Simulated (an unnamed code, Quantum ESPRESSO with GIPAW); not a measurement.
# From a shielding tensor to span, skew and asymmetry: 19F in CF4

A GIPAW calculation (PBEsol, plane-wave PAW, Quantum ESPRESSO with GIPAW in a patched development version; no macroscopic shape term) gives this shielding tensor, in ppm and Cartesian axes, for one F site of CF4 (atom 1; bound to C; site symmetry 1):

```
    256.37      -76.47        5.37
    -77.97      203.02       -3.24
      6.04       -3.20      145.08
```

The cell is the C2/c form of a database entry, atoms relaxed, static and at 0 K.

**Task.** Find the isotropic shielding, the principal values, span and skew, and the reduced anisotropy and asymmetry.

1. The isotropic value is a third of the trace: (256.37 + 203.02 + 145.08) / 3 = 201.5 ppm.

2. Line positions depend to first order on the symmetric part alone, (σ + σᵀ)/2. The antisymmetric part, at most 0.8 ppm here, drops out. Less the isotropic value, the symmetric part is

```
     54.88      -77.22        5.70
    -77.22        1.53       -3.22
      5.70       -3.22      -56.41
```

3. For this traceless matrix D, let p = tr(D²)/6 = 3035 and q = det(D)/2 = 166925. With φ = arccos(q / p^(3/2)) / 3 = 1.04°, the eigenvalues are 2√p cos(φ + 120°·m): 110.2, -53.3 and -56.8. So σ11 = 144.7, σ22 = 148.1 and σ33 = 311.6 ppm.

4. Span Ω = σ33 − σ11 = 167.0 ppm. Skew κ = 3(σ_iso − σ22)/Ω = 0.96.

5. In the Haeberlen order, zz is the value farthest from σ_iso (311.6), yy the nearest (148.1). The reduced anisotropy is σ_zz − σ_iso = 110.2 ppm and η = (σ_yy − σ_xx)/(σ_zz − σ_iso) = 0.03.

6. From the shielding alone, a static powder pattern of a rigid site is 167.0 ppm wide, with its peak 163.5 ppm from the most shielded edge; dipolar couplings among these abundant spins would blur it.

Wall times in the study that this comes from, which may hold more runs than are used here (PBEsol, CF4, 10 atoms, k-mesh 4×4×2, cutoff 55 Ry), all on 4 MPI ranks of Arm Neoverse V2, shared host:

| program | run | wall time |
| --- | --- | --- |
| Quantum ESPRESSO's pw.x | SCF | 29 s |
| Quantum ESPRESSO's gipaw.x | NMR shieldings | 5 min |

Each time is that of one step. Some steps read the files of earlier runs, which need not all be listed here.

[Banner, clock, file and message-heading lines were taken out of the pw.x and gipaw.x logs.]

[Logs are printed without paths, hosts, clocks, repeated set-up lines and the standing remarks that a program may print on its own settings, such as how far it seeks lower states.]

[Hosts, paths, dates, database ids (printed as entryN), source tags and the programs' standing remarks are cut or masked in the printed files.]

[This study's Quantum ESPRESSO runs used a patched development version (8.0dev).]
